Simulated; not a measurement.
# Bands by layer and vacuum level of trilayer HgBr2

Aim: the bands that angle-resolved photoemission would see on trilayer HgBr2, and the vacuum level. Spin–orbit coupling is left out of the bands unless a step names it.

Calculated with an electronic-structure code; DFT, r2SCAN, plane-wave PAW, default files, scalar-relativistic.

## 1. The structure

The structure is orthorhombic, space group Cmc2_1 (No. 36). The conventional cell has a = 4.628 Å, b = 6.802 Å, c = 12.476 Å, α = 90.00°, β = 90.00°, γ = 90.00°. Nearest to Hg lie 2 Br at 2.44 Å. Nearest to Br lie 1 Hg at 2.44 Å. Nearest to Br lie 1 Hg at 2.44 Å. Farther neighbours and most contacts between anions are not listed.

## 2. The crystal that the slab is cut from

The crystal itself, as given and without relaxation, is the reference for what the surface changes.

File input.yaml:

```yaml
crystal:
  lattice:
    - [2.314, -3.401, 0.0]
    - [2.314, 3.401, 0.0]
    - [0.0, 0.0, 12.476]
  atoms:
    - { symbol: Hg, position: [0.8313, 0.1687, 0.0041] }
    - { symbol: Hg, position: [0.1687, 0.8313, 0.5041] }
    - { symbol: Br, position: [0.4363, 0.5637, 0.3733] }
    - { symbol: Br, position: [0.5637, 0.4363, 0.8733] }
    - { symbol: Br, position: [0.0994, 0.9006, 0.1346] }
    - { symbol: Br, position: [0.9006, 0.0994, 0.6346] }
kpoints:
  mp_grid: { grid: [8, 8, 4] }
scf:
  occupations: { method: fermi_dirac, width: 0.02 }
  n_extra_bands: 12
hamiltonian:
  xc: r2scan
  pseudopotentials: { kind: paw }
output:
  forces: true
  stress: true
  efg: { contact_densities: true }
  dos:
    projected: true
    de: 0.05
    e_range: [-30, 12]
    nscf_kmesh: { grid: [10, 10, 4] }
```

The run is started by

```bash
$ dft run input.yaml --threads 4 --pin off --max-ram 8192MiB --backend cpu --events-out ev --progress --plain --runs-dir out
```

Numbers of over 12 decimals in the logs are rounded to 6 here.

What it wrote:

```text
scf.n_extra_bands = 12 over 34 filled bands (N_el = 68.0): the run solves 46 bands
Hg: output.efg is read without spin–orbit coupling, which moves field gradients at and beside such atoms by some per cent and up to a factor of two; PAW files take it under magnetization.noncollinear and magnetization.spin_orbit
Engine: dft, x86_64-unknown-linux-gnu
Pseudopotentials: kind: paw
Pseudopotential: Hg, paw, valence charge 20, recommended cutoff 500 eV (meta_gga), Hg.paw
Pseudopotential: Br, paw, valence charge 7, recommended cutoff 500 eV (meta_gga), Br.paw
Functional definition: r2SCAN
  parameter k0 = 0.174
  parameter k1 = 0.065
  parameter a1 = 4.9479
  exchange = r2scan_x(k0 = k0, k1 = k1, a1 = a1)
  correlation = r2scan_c
Crystal: 6 atoms, lattice volume = 196.370 Å³
Basis set: ecut = 500 eV, 4989 PW (Γ), exchange–correlation on 128×128×384 points (64 copies of the dense FFT grid, shifted against one another)
Bands: 46, of which v1, the nominal top of the filled ones, is band 34 counted from 1 (33 counted from 0)
Symmetry: 4 space group operations
Space group: Cmc21 (ITA 36), of the structure as read, at distance tolerance 5.8e-5 Å
k-points: 63 of 256 (time reversal used)
Non-local potential: Hg, projectors of the file, l = 0: 3, l = 1: 2, l = 2: 2, l = 3: 1
Non-local potential: Br, projectors of the file, l = 0: 2, l = 1: 2, l = 2: 2
PAW form: soft (Blöchl's): semilocal exchange-correlation on the pseudo side does not see the compensation charge
PAW frozen core: Hg, regenerated for the run's functional (the file was generated under x = pbe(κ = 0.804, μ = 0.219515), c = pbe(β = 0.066725))
PAW frozen core: Br, regenerated for the run's functional (the file was generated under x = pbe(κ = 0.804, μ = 0.219515), c = pbe(β = 0.066725))
PAW one-centre angular grid: Hg, 590 points (default); XC on 160 Gauss nodes
PAW one-centre angular grid: Br, 302 points (default); XC on 160 Gauss nodes
Initial density: superposition of atomic densities (neutral atoms: chi_scale 0, normalization atom), corrected by the library's trained network
Initial wavefunctions: pseudopotential atomic-orbital guess
Functional: x = r2scan, c = r2scan; τ floored in thin density (d = 2e-4 eV/Å³)
SCF iter   1: F=—  HF=-38830.444687 eV  |F-HF|=—  |Δ(HF+E_count)|=         —  Δρ=5.43e-3  dr2=4.80e-2  dr2_τ=7.27e-2  ethr=1.77e-3  ⟨swp⟩=8.0  Hψ=14311  notcnv=0  defer=48
preconditioner: auto → Resta (q_TF=auto, 2.286 Å⁻¹)  ε∞=3.2  [insulator: Δε(μ)=2.979 eV  Ē_g=12.933 eV  σ=0.020 eV  W_gap=1.00  n_scr=46 (ndim 8)  ℏωp=19.1 eV  f_vac=0.118  D(μ)=0.00/eV (n_scr^D=0)  ε∞_Penn≈3.2]
SCF iter   2: F=—  HF=-38830.456790 eV  |F-HF|=—  |Δ(HF+E_count)|=   1.21e-2  Δρ=2.45e-3  dr2=6.56e-3  dr2_τ=1.54e-3  ethr=7.06e-5  ⟨swp⟩=2.4  Hψ=5474  notcnv=0  defer=374
SCF iter   3: F=—  HF=-38830.457992 eV  |F-HF|=—  |Δ(HF+E_count)|=   1.20e-3  Δρ=6.78e-4  dr2=8.24e-4  dr2_τ=2.91e-5  ethr=9.64e-6  ⟨swp⟩=3.0  Hψ=4940  notcnv=0  defer=374
SCF iter   4: F=—  HF=-38830.458071 eV  |F-HF|=—  |Δ(HF+E_count)|=   7.94e-5  Δρ=1.52e-4  dr2=3.68e-5  dr2_τ=1.30e-5  ethr=1.21e-6  ⟨swp⟩=2.0  Hψ=3187  notcnv=0  defer=374
SCF iter   5: F=—  HF=-38830.458105 eV  |F-HF|=—  |Δ(HF+E_count)|=   3.38e-5  Δρ=5.15e-5  dr2=3.98e-6  dr2_τ=2.72e-7  ethr=5.41e-8  ⟨swp⟩=2.1  Hψ=4358  notcnv=0  defer=374
SCF iter   6: F=—  HF=-38830.458109 eV  |F-HF|=—  |Δ(HF+E_count)|=   4.00e-6  Δρ=7.56e-6  dr2=1.57e-7  dr2_τ=1.05e-8  ethr=5.86e-9  ⟨swp⟩=2.0  Hψ=3786  notcnv=0  defer=374
SCF iter   7: F=-38830.458109 eV  HF=-38830.458109 eV  |F-HF|=9.36e-9  |Δ(HF+E_count)|=   1.58e-7  Δρ=2.11e-6  dr2=1.41e-8  dr2_τ=6.65e-10  ethr=1.47e-10  ⟨swp⟩=11.2  Hψ=14162  notcnv=0
SCF 1 converged in 7 iterations: F = -38830.458109 eV  dr2 = 1.41e-8
  greatest PAW one-centre occupation: 1.001 electrons in one spin orbital (limit 2), on the Hg atom at site 1 (counted from 0), in its partial waves of l = 0
NSCF: frozen V_eff on 93 k-points
SCF converged after 7 iterations
Free energy (F): -38830.458109 eV
Harris-Foulkes:  -38830.458109 eV  (|F-HF|=9.36e-9)
Internal energy: -38830.458109 eV  (E = F + TS)
E sigma→0 (E₀):  -38830.458109 eV
Fermi energy:    4.654298 eV
--- Per-component energies (eV) ---
  E_band       = -1270.972967
  E_kinetic    = 1739.895527
  E_local      = -9337.262186  (includes V_loc(G=0)·N_el)
  E_nonlocal   = 431.023212
  E_hartree    = 3914.322108
  E_xc         = -1415.456211
  E_vxc        = -1032.025266  (∫ρ·V_xc dr)
  E_paw        = -29024.935366  (= ΣΔE_a)
  E_vpaw       = -964.046756  (= ΣTr[D̂ρ^β])
  E_aug_tail   = 0.000782  (compensation charges beyond the density's cutoff)
  E_vtau       = 62.788502  (kinetic-family band-sum trace: ∫τ·v_τ [+ j·A + Jᵃ·Aᵃ] dr)
  E_ewald      = -5137.115346
  E_core_change = -0.930630  (= ΣΔE_core)
  E_smearing   = -0.000000  (= −TS)
  E_closure    = 0.000000  (closes the sum)
  Σ components = -38830.458109   (vs F -38830.458109, Δ=0.00e0)
--- Forces (eV/Å), atoms counted from 1 ---
  atom   1  Hg     0.00000000    -0.00759368     0.00062176
  atom   2  Hg    -0.00000000     0.00759368     0.00062176
  atom   3  Br     0.00000000    -0.21258983    -0.20822160
  atom   4  Br     0.00000000     0.21258983    -0.20822160
  atom   5  Br    -0.00000000    -0.21138612     0.20759368
  atom   6  Br    -0.00000000     0.21138612     0.20759368
  max |Σ_I F_I| component: 1.23e-5 eV/Å
--- Stress (GPa, compression-positive) ---
        0.662463       0.000000      -0.000000
        0.000000       1.975068       0.000000
       -0.000000       0.000000       1.687285
  P = ⅓ Tr σ = 1.4416 GPa (14.416 kbar)
--- PAW observables at the nuclei: V_zz in 10²¹ V/m², potentials from the cell's mean, atoms counted from 1 ---
  atom   1  Hg V_zz =   -52.431627   η = 0.0105   by run symmetry: allowed
            electrostatic potential = -16784.893051 V   contact ρ = 14123044.569916 e/Å³
  atom   2  Hg V_zz =   -52.431627   η = 0.0105   by run symmetry: allowed
            electrostatic potential = -16784.893051 V   contact ρ = 14123044.569916 e/Å³
  atom   3  Br V_zz =   +43.978920   η = 0.0071   by run symmetry: allowed
            electrostatic potential = -4906.739383 V   contact ρ = 293004.943657 e/Å³
  atom   4  Br V_zz =   +43.978920   η = 0.0071   by run symmetry: allowed
            electrostatic potential = -4906.739383 V   contact ρ = 293004.943657 e/Å³
  atom   5  Br V_zz =   +44.263260   η = 0.0232   by run symmetry: allowed
            electrostatic potential = -4906.736274 V   contact ρ = 293005.170457 e/Å³
  atom   6  Br V_zz =   +44.263260   η = 0.0232   by run symmetry: allowed
            electrostatic potential = -4906.736274 V   contact ρ = 293005.170457 e/Å³
--- Band table (eV; the first three rows and the last of 63) ---
  k-point 0: bands = [... 30 lower, 2.8097, 2.8999, 3.0667, 3.1049, 6.1149, 7.2304, 8.6730, 8.7627, ... 8 higher]
  k-point 1: bands = [... 30 lower, 2.7779, 2.8850, 3.1170, 3.1180, 6.2734, 7.0510, 8.7012, 8.7749, ... 8 higher]
  k-point 2: bands = [... 30 lower, 2.8423, 2.8423, 3.1368, 3.1368, 6.6532, 6.6532, 8.7560, 8.7560, ... 8 higher]
  k-point 62: bands = [... 30 lower, 2.6552, 2.6552, 2.8918, 2.8918, 6.7488, 6.7488, 9.2998, 9.2998, ... 8 higher]
```

It took 40 s on 4 threads of AMD EPYC 7B13 (Zen 3), shared host; peak memory 1.3 GiB; 2.6 min of CPU time.

Numbers from this step:

```yaml
free_energy: -38830.4581 eV
fermi_energy: 4.654 eV
symmetry_operations: 4
pressure: 1.442 GPa
gap_on_the_k_mesh: 2.978 eV
zero_of_energy: valence-band maximum
share_of_occupied_states_in_no_projected_shell: 0.0064 of the occupied states in the window
```

Maxima picked by a test of local sharpness, so broad peaks and shoulders can be missing; peaks within 0.45 eV of a curve's cut are left out. Valence peaks, by row:

| photon energy (eV) | binding energy (eV) | height (% of the maximum within 13 eV) | main shell | its share (%) |
| --- | --- | --- | --- | --- |
| 21.2 | 6.281 | 35.65 | Hg 5d | 61.32 |
| 21.2 | 5.681 | 61.38 | Hg 5d | 86.45 |
| 21.2 | 5.231 | 65.58 | Hg 5d | 95.68 |
| 21.2 | 3.381 | 42.33 | Br 4p | 84.77 |
| 21.2 | 2.381 | 43 | Br 4p | 98.4 |
| 21.2 | 1.881 | 56.19 | Br 4p | 98.62 |
| 21.2 | 0.6308 | 100 | Br 4p | 98.09 |
| 21.2 | 0.1808 | 84.77 | Br 4p | 96.77 |
| 100 | 13.93 | 13.36 | Br 4s | 91.68 |
| 100 | 6.281 | 36.61 | Hg 5d | 94.88 |
| 100 | 5.681 | 84.96 | Hg 5d | 99.22 |
| 100 | 5.231 | 100 | Hg 5d | 99.7 |
| 100 | 3.381 | 12.3 | Hg 5d | 70.29 |
| 100 | 1.881 | 4.826 | Br 4p | 77.89 |
| 100 | 0.6308 | 9.607 | Br 4p | 69.26 |
| 100 | 0.1808 | 9.822 | Br 4p | 56.66 |
| 1487 | 13.93 | 19.64 | Br 4s | 93.66 |
| 1487 | 6.281 | 38.92 | Hg 5d | 88.83 |
| 1487 | 5.681 | 85.82 | Hg 5d | 97.78 |
| 1487 | 5.231 | 100 | Hg 5d | 99.24 |
| 1487 | 3.381 | 19.28 | Hg 5d | 44.65 |
| 1487 | 1.881 | 12.79 | Br 4p | 91.11 |
| 1487 | 0.6308 | 23.62 | Br 4p | 87.32 |
| 1487 | 0.1808 | 21.61 | Br 4p | 79.81 |
| 5415 | 13.93 | 28.09 | Br 4s | 95.13 |
| 5415 | 6.281 | 38.7 | Hg 5d | 89.45 |
| 5415 | 5.681 | 85.42 | Hg 5d | 98.34 |
| 5415 | 5.231 | 100 | Hg 5d | 99.35 |
| 5415 | 3.381 | 19.86 | Hg 5d | 43.39 |
| 5415 | 1.881 | 8.948 | Br 4p | 85.92 |
| 5415 | 0.6308 | 16.7 | Br 4p | 81.49 |
| 5415 | 0.1808 | 15.96 | Br 4p | 71.32 |
| 8048 | 13.93 | 36.87 | Br 4s | 95.91 |
| 8048 | 6.281 | 39.33 | Hg 5d | 87.95 |
| 8048 | 5.681 | 85.41 | Hg 5d | 98.28 |
| 8048 | 5.231 | 100 | Hg 5d | 99.27 |
| 8048 | 3.381 | 22.77 | Hg 5d | 37.83 |
| 8048 | 1.881 | 8.729 | Br 4p | 84.28 |
| 8048 | 0.6308 | 16.2 | Br 4p | 80.38 |
| 8048 | 0.1808 | 15.67 | Br 4p | 69.5 |

The spectra weight each projected shell by its atomic cross section (Dirac–Hartree–Slater) and angular factor, for unpolarised light with the analyser at 90° from the beam. Broadening, on top of any smearing of the DOS itself: a Gaussian of 0.15 eV and a Lorentzian of 0.05 eV plus 0.03 times the binding energy (full widths), Fermi edge at 300 K. Curves are cut 10 eV under the photon energy, above any shell that the free atom's threshold puts out of reach, or at the lower edge of the window: 11.2 eV at 21.2 eV, 15.9 eV at 100 eV, 15.9 eV at 1486.7 eV, 15.9 eV at 5414.7 eV and 15.9 eV at 8047.8 eV. Dipole terms alone, which is rough above 3 keV; no background, satellites or final-state effects.

How the area divides among the shells (%):

```
shell  21.2 eV  100 eV  1486.7 eV  5414.7 eV  8047.8 eV
Hg 6s      0.2     0.3        0.8        1.8        2.6
Hg 5d     26.6    79.9       63.6       64.3       60.5
Br 4s      0.0    10.5       12.6       18.5       23.0
Br 4p     73.1     9.3       23.0       15.3       13.8
```

Cross sections used, in Mb an electron:

```csv
shell,21.2 eV,100 eV,1486.7 eV,5414.7 eV,8047.8 eV
Hg 6s,0.13,0.010,3.3e-4,3.7e-5,1.7e-5
Hg 5d,1.9,0.23,0.0028,1.5e-4,4.7e-5
Br 4s,-,0.072,0.0013,9.5e-5,3.9e-5
Br 4p,3.2,0.032,8.7e-4,3.2e-5,9.9e-6
```

(Part 1 of 3 ends here.)

[Logs are printed without paths, hosts, clocks, repeated set-up lines and the standing remarks that a program may print on its own settings, such as how far it seeks lower states.]

[Hosts, paths, dates, database ids (printed as entryN), source tags and the programs' standing remarks are cut or masked in the printed files.]

[Maps of the electrostatic potential energy from the program leave out the sawtooth potential of an applied field or a dipole correction, so their vacuum need not be flat; work functions include it.]
